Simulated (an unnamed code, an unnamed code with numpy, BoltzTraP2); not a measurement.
# Calculated records

```xyz
3
Lattice="4.522 0.000 0.000 -2.261 3.917 0.000 0.000 0.000 5.045" Properties=species:S:1:pos:R:3 pbc="T T T" subject="Selenium: polar coupling, polarons and model mobilities" method="DFT PBE, scalar-relativistic, plane waves, PAW" program="unnamed code and the unnamed code with numpy post-processing" settings_of_one_run="cutoff 420 eV, 9×9×6 k-mesh, fixed occupations" cost="3 runs, 2.2 min in all on 2 threads of AMD EPYC 9R45, shared host (the runs of this entry)" notes="The continuum model cannot tell whether a carrier traps itself on a few atoms, as holes do in many halides and oxides. Two models stand side by side: the polaron model dresses the carrier and counts polar modes alone, while the relaxation-time model keeps the bare mass and adds acoustic and impurity scattering, so their mobilities need not agree. Hellwarth’s formula also reads low where kT is well under the phonon energy, by about 3kT/2ħω. These are closed-form models on parabolic, isotropic bands, good for trends. They leave out intervalley, optical deformation and piezoelectric scattering, so where polar coupling is weak the mobilities can be several times too high, for holes up to ten times. Semilocal functionals usually give gaps that are too small, and light masses that are too light along with them. Spin–orbit coupling is left out, which can shift and split bands of the heavier elements." electron_polaron="α = 0.135, binding 1.99 meV, Hellwarth mobility (polar modes) 1230 cm²/Vs at 300 K" hole_polaron="α = 0.337, binding 4.98 meV, Hellwarth mobility (polar modes) 259 cm²/Vs at 300 K" electron_mobility_model_300_k_1e17_cm_minus3="423 cm²/Vs" hole_mobility_model_300_k_1e17_cm_minus3="139 cm²/Vs" electron_hydrogenic_level="31.9 meV, effective-mass donor or acceptor, conductivity mass and static constant" electron_bohr_radius="21.6 Å" hole_hydrogenic_level="59.2 meV, effective-mass donor or acceptor, conductivity mass and static constant" hole_bohr_radius="11.6 Å" froehlich_estimate_of_the_gap_shift="-6.9 meV, zero-point, weak-coupling estimate" wannier_exciton_binding="24.5, 20.7 meV, with eps_inf and with eps_static"
Se    0.989    0.000    1.682
Se   -0.495    0.857    3.363
Se    1.767    3.060    0.000
```

[Launcher and loader lines and one remark on files are left out of these logs.]

[Logs are printed without paths, hosts, clocks, repeated set-up lines and the standing remarks that a program may print on its own settings, such as how far it seeks lower states.]

[Hosts, paths, dates, database ids (printed as entryN), source tags and the programs' standing remarks are cut or masked in the printed files.]
